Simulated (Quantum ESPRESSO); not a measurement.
# AlAs (F-43m): converging a phonon run, part 4 of 8

Wanted: convergence of the phonon frequencies of AlAs (F-43m).

Quantum ESPRESSO 7.5; DFT LDA, scalar-relativistic, plane waves, PseudoDojo norm-conserving pseudopotentials.

So far. Step 18 (Zone-centre response, cutoff 100 Ry): The highest optical mode without the LO-TO term lies at 359.0 cm⁻¹, +0.1 from the run before. Step 19 (The series together: ecutwfc): The optical modes lie up to 39.3 cm⁻¹ from the reference run of the series, and 0.06 cm⁻¹ in the run next to it. These are the frequencies of ph.x before the sum rule. The relaxed cell has a = 5.624 Å (conventional setting).

### Step 21. Zone-centre response, k mesh 2×2×2

The response is a sum over the zone, so the k mesh is scanned at a fixed cell.

It starts from a fresh copy of the ground state of step 20.

ph.in

```
phonons
 &inputph
    prefix='x',
    outdir='./tmp',
    fildyn='s.dyn',
    tr2_ph=1.0d-18,
    epsil=.true.,
 /
0.000000000000 0.000000000000 0.000000000000
```

The run is started by

```bash
OMP_NUM_THREADS=1 mpirun -n 4 ph.x -nk 2 -in ph.in > ph.out
```

Output:

```text
[banners, grids, parts of the stress and lines that vanish by symmetry left out]
[banner, memory and clock lines left out]
Program PHONON v.7.5

[...]
Exchange-correlation= PW
                           (   1   4   0   0   0   0   0)
[...]
kinetic-energy cut-off    =      80.0000  Ry
     charge density cut-off    =     320.0000  Ry
     convergence threshold     =      1.0E-18
[...]
Exchange-correlation= PW
                           (   1   4   0   0   0   0   0)
[...]
q = (   0.0000000   0.0000000   0.0000000 )
     25 Sym.Ops. (with q -> -q+G )
     G cutoff =  915.5781  (  14502 G-vectors)     FFT grid: ( 45, 45, 45)
     number of k points=     3
[...]
Mode symmetry, T_d (-43m)  point group:
[...]
Dielectric constant
[...]
End of electric fields calculation
          Dielectric constant in cartesian axis
          (      52.171863281       0.000000000      -0.000000000 )
[...]
Ey  (       -0.00000       -0.05316        0.00000 )
      Ez  (       -0.00000        0.00000       -0.05316 )
           atom    2  As    Mean Z*:       -9.07852
      Ex  (       -9.07852       -0.00000        0.00000 )
      Ey  (       -0.00000       -9.07852        0.00000 )
      Ez  (        0.00000        0.00000       -9.07852 )
          Effective charges Sum: Mean:       -9.13167
[...]
Effective charges (d Force / dE) in cartesian axis with asr applied:
           atom    1  Al    Mean Z*:        4.51268
[...]
atom    2  As    Mean Z*:       -4.51268
[...]
q = (    0.000000000   0.000000000   0.000000000 )
[...]
freq (    1) =       0.111820 [THz] =       3.729925 [cm-1]
     freq (    2) =       0.111820 [THz] =       3.729925 [cm-1]
     freq (    3) =       0.111820 [THz] =       3.729925 [cm-1]
     freq (    4) =      10.981477 [THz] =     366.302644 [cm-1]
     freq (    5) =      10.981477 [THz] =     366.302644 [cm-1]
     freq (    6) =      10.981477 [THz] =     366.302644 [cm-1]
[...]
Mode symmetry, T_d (-43m)  point group:
     freq (   1-   3) =          3.7  [cm-1]   --> T_2  G_15 P_4   I+R
     freq (   4-   6) =        366.3  [cm-1]   --> T_2  G_15 P_4   I+R
```

The job ended after 32 s (4 MPI ranks of Arm Neoverse V1, shared host).

### Step 22. Ground state, k mesh 3×3×3

scf.in

```
 &control
    calculation='scf',
    prefix='x',
    outdir='./tmp',
    pseudo_dir='./pseudo',
    tprnfor=.true.,
    tstress=.true.,
 /
 &system
    ibrav=2,
    celldm(1)=10.62802548,
    nat=2,
    ntyp=2,
    ecutwfc=80.0,
    occupations='fixed',
    nbnd=11,
 /
 &electrons
    conv_thr=1.0d-12,
    mixing_beta=0.7,
    electron_maxstep=100,
 /
ATOMIC_SPECIES
 Al     26.9815  Al.upf
 As     74.9216  As.upf
ATOMIC_POSITIONS crystal
 Al     0.000000000   0.000000000   0.000000000
 As     0.250000000   0.250000000   0.250000000
K_POINTS automatic
 3 3 3 0 0 0
```

The run is started by

```bash
OMP_NUM_THREADS=1 mpirun -n 4 pw.x -nk 4 -in scf.in > scf.out
```

Output:

```text
[banners, grids, parts of the stress and lines that vanish by symmetry left out]
[banner, memory and clock lines left out]
Program PWSCF v.7.5

[...]
kinetic-energy cutoff     =      80.0000  Ry
     charge density cutoff     =     320.0000  Ry
     scf convergence threshold =      1.0E-12
[...]
Exchange-correlation= SLA  PW   NOGX NOGC
                           (   1   4   0   0   0   0   0)
[...]
24 Sym. Ops. (no inversion) found
[...]
number of k points=     4
[...]
End of self-consistent calculation
[...]
highest occupied, lowest unoccupied level (ev):     6.5786    8.3858
!    total energy              =    -216.71094278 Ry
[...]
convergence has been achieved in  12 iterations
[...]
atom    1 type  1   force =     0.00000000    0.00000000    0.00000000
     atom    2 type  2   force =     0.00000000    0.00000000    0.00000000
     Total force =     0.000000     Total SCF correction =     0.000000
[...]
total   stress  (Ry/bohr**3)                   (kbar)     P=       10.34
[...]
XML data file, charge density, pseudopotentials, collected wavefunctions
```

Elapsed: 2.3 s, on 4 MPI ranks; 8.6 s of CPU time.

### Step 23. Zone-centre response, k mesh 3×3×3

It starts from a fresh copy of the ground state of step 22.

ph.in is that of step 21.

The run is started by

```bash
OMP_NUM_THREADS=1 mpirun -n 4 ph.x -nk 4 -in ph.in > ph.out
```

Output:

```text
[banners, grids, parts of the stress and lines that vanish by symmetry left out]
[banner, memory and clock lines left out]
Program PHONON v.7.5

[...]
Exchange-correlation= PW
                           (   1   4   0   0   0   0   0)
[...]
kinetic-energy cut-off    =      80.0000  Ry
     charge density cut-off    =     320.0000  Ry
     convergence threshold     =      1.0E-18
[...]
Exchange-correlation= PW
                           (   1   4   0   0   0   0   0)
[...]
q = (   0.0000000   0.0000000   0.0000000 )
     25 Sym.Ops. (with q -> -q+G )
     G cutoff =  915.5781  (  29003 G-vectors)     FFT grid: ( 45, 45, 45)
     number of k points=     4
[...]
Mode symmetry, T_d (-43m)  point group:
[...]
Dielectric constant
[...]
End of electric fields calculation
          Dielectric constant in cartesian axis
          (      24.647891063       0.000000000       0.000000000 )
[...]
Ey  (       -0.00000        1.40264        0.00000 )
      Ez  (        0.00000        0.00000        1.40264 )
           atom    2  As    Mean Z*:       -4.92216
      Ex  (       -4.92216       -0.00000       -0.00000 )
      Ey  (        0.00000       -4.92216        0.00000 )
      Ez  (       -0.00000        0.00000       -4.92216 )
          Effective charges Sum: Mean:       -3.51952
[...]
Effective charges (d Force / dE) in cartesian axis with asr applied:
           atom    1  Al    Mean Z*:        3.16240
[...]
atom    2  As    Mean Z*:       -3.16240
[...]
q = (    0.000000000   0.000000000   0.000000000 )
[...]
freq (    1) =       0.090518 [THz] =       3.019362 [cm-1]
     freq (    2) =       0.090518 [THz] =       3.019362 [cm-1]
     freq (    3) =       0.090518 [THz] =       3.019362 [cm-1]
     freq (    4) =      10.850384 [THz] =     361.929849 [cm-1]
     freq (    5) =      10.850384 [THz] =     361.929849 [cm-1]
     freq (    6) =      10.850384 [THz] =     361.929849 [cm-1]
[...]
Mode symmetry, T_d (-43m)  point group:
     freq (   1-   3) =          3.0  [cm-1]   --> T_2  G_15 P_4   I+R
     freq (   4-   6) =        361.9  [cm-1]   --> T_2  G_15 P_4   I+R
```

It took 28 s on 4 MPI ranks; 1.9 min of CPU time.

### Step 24. Self-consistent run for the response, k mesh 4×4×4

Changes to scf.in since step 22:

```diff
@@ -29,2 +29,2 @@
 K_POINTS automatic
- 3 3 3 0 0 0
+ 4 4 4 0 0 0
```

The run is started by

```bash
OMP_NUM_THREADS=1 mpirun -n 4 pw.x -nk 4 -in scf.in > scf.out
```

Output:

```text
[banners, grids, parts of the stress and lines that vanish by symmetry left out]
[banner, memory and clock lines left out]
Program PWSCF v.7.5

[...]
kinetic-energy cutoff     =      80.0000  Ry
     charge density cutoff     =     320.0000  Ry
     scf convergence threshold =      1.0E-12
[...]
Exchange-correlation= SLA  PW   NOGX NOGC
                           (   1   4   0   0   0   0   0)
[...]
24 Sym. Ops. (no inversion) found
[...]
number of k points=     8
[...]
End of self-consistent calculation
[...]
highest occupied, lowest unoccupied level (ev):     6.5061    7.7901
!    total energy              =    -216.73527465 Ry
[...]
convergence has been achieved in  12 iterations
[...]
atom    1 type  1   force =     0.00000000    0.00000000   -0.00000000
     atom    2 type  2   force =     0.00000000    0.00000000    0.00000000
     Total force =     0.000000     Total SCF correction =     0.000000
[...]
total   stress  (Ry/bohr**3)                   (kbar)     P=        1.83
[...]
XML data file, charge density, pseudopotentials, collected wavefunctions
```

Elapsed: 3.3 s, on 4 MPI ranks; 13 s of CPU time.

### Step 25. Linear response at Γ, k mesh 4×4×4

It starts from a fresh copy of the ground state of step 24.

ph.in is that of step 23.

The run is started by

```bash
OMP_NUM_THREADS=1 mpirun -n 4 ph.x -nk 4 -in ph.in > ph.out
```

Output:

```text
[banners, grids, parts of the stress and lines that vanish by symmetry left out]
[banner, memory and clock lines left out]
Program PHONON v.7.5

[...]
Exchange-correlation= PW
                           (   1   4   0   0   0   0   0)
[...]
kinetic-energy cut-off    =      80.0000  Ry
     charge density cut-off    =     320.0000  Ry
     convergence threshold     =      1.0E-18
[...]
Exchange-correlation= PW
                           (   1   4   0   0   0   0   0)
[...]
q = (   0.0000000   0.0000000   0.0000000 )
     25 Sym.Ops. (with q -> -q+G )
     G cutoff =  915.5781  (  29003 G-vectors)     FFT grid: ( 45, 45, 45)
     number of k points=     8
[...]
Mode symmetry, T_d (-43m)  point group:
[...]
Dielectric constant
[...]
End of electric fields calculation
          Dielectric constant in cartesian axis
          (      16.374057586      -0.000000000      -0.000000000 )
[...]
Ey  (        0.00000        1.82343        0.00000 )
      Ez  (       -0.00000        0.00000        1.82343 )
           atom    2  As    Mean Z*:       -3.37263
      Ex  (       -3.37263        0.00000        0.00000 )
      Ey  (        0.00000       -3.37263        0.00000 )
      Ez  (        0.00000        0.00000       -3.37263 )
          Effective charges Sum: Mean:       -1.54920
[...]
Effective charges (d Force / dE) in cartesian axis with asr applied:
           atom    1  Al    Mean Z*:        2.59803
[...]
atom    2  As    Mean Z*:       -2.59803
[...]
q = (    0.000000000   0.000000000   0.000000000 )
[...]
freq (    1) =       0.097182 [THz] =       3.241627 [cm-1]
     freq (    2) =       0.097182 [THz] =       3.241627 [cm-1]
     freq (    3) =       0.097182 [THz] =       3.241627 [cm-1]
     freq (    4) =      10.796293 [THz] =     360.125577 [cm-1]
     freq (    5) =      10.796293 [THz] =     360.125577 [cm-1]
     freq (    6) =      10.796293 [THz] =     360.125577 [cm-1]
[...]
Mode symmetry, T_d (-43m)  point group:
     freq (   1-   3) =          3.2  [cm-1]   --> T_2  G_15 P_4   I+R
     freq (   4-   6) =        360.1  [cm-1]   --> T_2  G_15 P_4   I+R
```

Wall time 50 s (4 MPI ranks); 3.3 min of CPU time.

### Step 26. Ground state, k mesh 6×6×6

Changes to scf.in since step 24:

```diff
@@ -29,2 +29,2 @@
 K_POINTS automatic
- 4 4 4 0 0 0
+ 6 6 6 0 0 0
```

The run is started by

```bash
OMP_NUM_THREADS=1 mpirun -n 4 pw.x -nk 4 -in scf.in > scf.out
```

Output:

```text
[banners, grids, parts of the stress and lines that vanish by symmetry left out]
[banner, memory and clock lines left out]
Program PWSCF v.7.5

[...]
kinetic-energy cutoff     =      80.0000  Ry
     charge density cutoff     =     320.0000  Ry
     scf convergence threshold =      1.0E-12
[...]
Exchange-correlation= SLA  PW   NOGX NOGC
                           (   1   4   0   0   0   0   0)
[...]
24 Sym. Ops. (no inversion) found
[...]
number of k points=    16
[...]
End of self-consistent calculation
[...]
highest occupied, lowest unoccupied level (ev):     6.4698    7.7863
!    total energy              =    -216.74352072 Ry
[...]
convergence has been achieved in  10 iterations
[...]
atom    1 type  1   force =     0.00000000   -0.00000000   -0.00000000
     atom    2 type  2   force =    -0.00000000    0.00000000    0.00000000
     Total force =     0.000000     Total SCF correction =     0.000000
[...]
total   stress  (Ry/bohr**3)                   (kbar)     P=       -1.04
[...]
XML data file, charge density, pseudopotentials, collected wavefunctions
```

Elapsed: 4.8 s, on 4 MPI ranks.

### Step 27. Zone-centre response, k mesh 6×6×6

It starts from a fresh copy of the ground state of step 26.

ph.in is that of step 25.

The run is started by

```bash
OMP_NUM_THREADS=1 mpirun -n 4 ph.x -nk 4 -in ph.in > ph.out
```

Output:

```text
[banners, grids, parts of the stress and lines that vanish by symmetry left out]
[banner, memory and clock lines left out]
Program PHONON v.7.5

[...]
Exchange-correlation= PW
                           (   1   4   0   0   0   0   0)
[...]
kinetic-energy cut-off    =      80.0000  Ry
     charge density cut-off    =     320.0000  Ry
     convergence threshold     =      1.0E-18
[...]
Exchange-correlation= PW
                           (   1   4   0   0   0   0   0)
[...]
q = (   0.0000000   0.0000000   0.0000000 )
     25 Sym.Ops. (with q -> -q+G )
     G cutoff =  915.5781  (  29003 G-vectors)     FFT grid: ( 45, 45, 45)
     number of k points=    16
[...]
Mode symmetry, T_d (-43m)  point group:
[...]
Dielectric constant
[...]
End of electric fields calculation
          Dielectric constant in cartesian axis
          (      11.269645220      -0.000000000       0.000000000 )
[...]
Ey  (       -0.00000        2.06359        0.00000 )
      Ez  (       -0.00000        0.00000        2.06359 )
           atom    2  As    Mean Z*:       -2.40828
      Ex  (       -2.40828       -0.00000        0.00000 )
      Ey  (       -0.00000       -2.40828        0.00000 )
      Ez  (        0.00000        0.00000       -2.40828 )
          Effective charges Sum: Mean:       -0.34468
[...]
Effective charges (d Force / dE) in cartesian axis with asr applied:
           atom    1  Al    Mean Z*:        2.23593
[...]
atom    2  As    Mean Z*:       -2.23593
[...]
q = (    0.000000000   0.000000000   0.000000000 )
[...]
freq (    1) =       0.071873 [THz] =       2.397423 [cm-1]
     freq (    2) =       0.071873 [THz] =       2.397423 [cm-1]
     freq (    3) =       0.071873 [THz] =       2.397423 [cm-1]
     freq (    4) =      10.765923 [THz] =     359.112545 [cm-1]
     freq (    5) =      10.765923 [THz] =     359.112545 [cm-1]
     freq (    6) =      10.765923 [THz] =     359.112545 [cm-1]
[...]
Mode symmetry, T_d (-43m)  point group:
     freq (   1-   3) =          2.4  [cm-1]   --> T_2  G_15 P_4   I+R
     freq (   4-   6) =        359.1  [cm-1]   --> T_2  G_15 P_4   I+R
```

Run time: 97 s. Hardware: 4 MPI ranks.

### Step 28. Self-consistent run for the response, k mesh 8×8×8

Changes to scf.in since step 26:

```diff
@@ -29,2 +29,2 @@
 K_POINTS automatic
- 6 6 6 0 0 0
+ 8 8 8 0 0 0
```

The run is started by

```bash
OMP_NUM_THREADS=1 mpirun -n 4 pw.x -nk 4 -in scf.in > scf.out
```

Output:

```text
[banners, grids, parts of the stress and lines that vanish by symmetry left out]
[banner, memory and clock lines left out]
Program PWSCF v.7.5

[...]
kinetic-energy cutoff     =      80.0000  Ry
     charge density cutoff     =     320.0000  Ry
     scf convergence threshold =      1.0E-12
[...]
Exchange-correlation= SLA  PW   NOGX NOGC
                           (   1   4   0   0   0   0   0)
[...]
24 Sym. Ops. (no inversion) found
[...]
number of k points=    29
[...]
End of self-consistent calculation
[...]
highest occupied, lowest unoccupied level (ev):     6.4641    7.7858
!    total energy              =    -216.74436444 Ry
[...]
convergence has been achieved in  10 iterations
[...]
atom    1 type  1   force =    -0.00000000    0.00000000    0.00000000
     atom    2 type  2   force =     0.00000000    0.00000000    0.00000000
     Total force =     0.000000     Total SCF correction =     0.000000
[...]
total   stress  (Ry/bohr**3)                   (kbar)     P=       -1.21
[...]
XML data file, charge density, pseudopotentials, collected wavefunctions
```

Wall time 8.1 s (4 MPI ranks); 32 s of CPU time.

### Step 29. Zone-centre response, k mesh 8×8×8

It starts from a fresh copy of the ground state of step 28.

ph.in is that of step 27.

The run is started by

```bash
OMP_NUM_THREADS=1 mpirun -n 4 ph.x -nk 4 -in ph.in > ph.out
```

Output:

```text
[banners, grids, parts of the stress and lines that vanish by symmetry left out]
[banner, memory and clock lines left out]
Program PHONON v.7.5

[...]
Exchange-correlation= PW
                           (   1   4   0   0   0   0   0)
[...]
kinetic-energy cut-off    =      80.0000  Ry
     charge density cut-off    =     320.0000  Ry
     convergence threshold     =      1.0E-18
[...]
Exchange-correlation= PW
                           (   1   4   0   0   0   0   0)
[...]
q = (   0.0000000   0.0000000   0.0000000 )
     25 Sym.Ops. (with q -> -q+G )
     G cutoff =  915.5781  (  29003 G-vectors)     FFT grid: ( 45, 45, 45)
     number of k points=    29
[...]
Mode symmetry, T_d (-43m)  point group:
[...]
Dielectric constant
[...]
End of electric fields calculation
          Dielectric constant in cartesian axis
          (       9.960728496       0.000000000       0.000000000 )
[...]
Ey  (        0.00000        2.11442       -0.00000 )
      Ez  (       -0.00000       -0.00000        2.11442 )
           atom    2  As    Mean Z*:       -2.19903
      Ex  (       -2.19903       -0.00000        0.00000 )
      Ey  (       -0.00000       -2.19903        0.00000 )
      Ez  (       -0.00000        0.00000       -2.19903 )
          Effective charges Sum: Mean:       -0.08461
[...]
Effective charges (d Force / dE) in cartesian axis with asr applied:
           atom    1  Al    Mean Z*:        2.15673
[...]
atom    2  As    Mean Z*:       -2.15673
[...]
q = (    0.000000000   0.000000000   0.000000000 )
[...]
freq (    1) =       0.069913 [THz] =       2.332043 [cm-1]
     freq (    2) =       0.069913 [THz] =       2.332043 [cm-1]
     freq (    3) =       0.069913 [THz] =       2.332043 [cm-1]
     freq (    4) =      10.761127 [THz] =     358.952568 [cm-1]
     freq (    5) =      10.761127 [THz] =     358.952568 [cm-1]
     freq (    6) =      10.761127 [THz] =     358.952568 [cm-1]
[...]
Mode symmetry, T_d (-43m)  point group:
     freq (   1-   3) =          2.3  [cm-1]   --> T_2  G_15 P_4   I+R
     freq (   4-   6) =        359.0  [cm-1]   --> T_2  G_15 P_4   I+R
```

Elapsed: 3 min, on 4 MPI ranks.

### Step 30. Linear response at Γ, k mesh 12×12×12

It starts from a fresh copy of the ground state of step 4.

ph.in is that of step 29.

Output:

```text
[banners, grids, parts of the stress and lines that vanish by symmetry left out]
[banner, memory and clock lines left out]
Program PHONON v.7.5

[...]
Exchange-correlation= PW
                           (   1   4   0   0   0   0   0)
[...]
kinetic-energy cut-off    =      80.0000  Ry
     charge density cut-off    =     320.0000  Ry
     convergence threshold     =      1.0E-18
[...]
Exchange-correlation= PW
                           (   1   4   0   0   0   0   0)
[...]
q = (   0.0000000   0.0000000   0.0000000 )
     25 Sym.Ops. (with q -> -q+G )
     G cutoff =  915.5781  (  29003 G-vectors)     FFT grid: ( 45, 45, 45)
     number of k points=    72
[...]
Mode symmetry, T_d (-43m)  point group:
[...]
Dielectric constant
[...]
End of electric fields calculation
          Dielectric constant in cartesian axis
          (       9.454206415       0.000000000      -0.000000000 )
[...]
Ey  (       -0.00000        2.13013        0.00000 )
      Ez  (       -0.00000        0.00000        2.13013 )
           atom    2  As    Mean Z*:       -2.13690
      Ex  (       -2.13690        0.00000        0.00000 )
      Ey  (        0.00000       -2.13690        0.00000 )
      Ez  (        0.00000        0.00000       -2.13690 )
          Effective charges Sum: Mean:       -0.00678
[...]
Effective charges (d Force / dE) in cartesian axis with asr applied:
           atom    1  Al    Mean Z*:        2.13352
[...]
atom    2  As    Mean Z*:       -2.13352
[...]
q = (    0.000000000   0.000000000   0.000000000 )
[...]
freq (    1) =       0.122172 [THz] =       4.075206 [cm-1]
     freq (    2) =       0.122172 [THz] =       4.075206 [cm-1]
     freq (    3) =       0.122172 [THz] =       4.075206 [cm-1]
     freq (    4) =      10.759874 [THz] =     358.910768 [cm-1]
     freq (    5) =      10.759874 [THz] =     358.910768 [cm-1]
     freq (    6) =      10.759874 [THz] =     358.910768 [cm-1]
[...]
Mode symmetry, T_d (-43m)  point group:
     freq (   1-   3) =          4.1  [cm-1]   --> T_2  G_15 P_4   I+R
     freq (   4-   6) =        358.9  [cm-1]   --> T_2  G_15 P_4   I+R
```

Wall time 6.8 min (4 MPI ranks).

The highest optical mode without the LO-TO term lies at 358.9 cm⁻¹, -0.0 from the run before.

(Part 4 of 8 ends here.)

[Host names and launcher messages were left out of these logs when they were recorded.]

[Logs are printed without paths, hosts, clocks, repeated set-up lines and the standing remarks that a program may print on its own settings, such as how far it seeks lower states.]

[Hosts, paths, dates, database ids (printed as entryN), source tags and the programs' standing remarks are cut or masked in the printed files.]
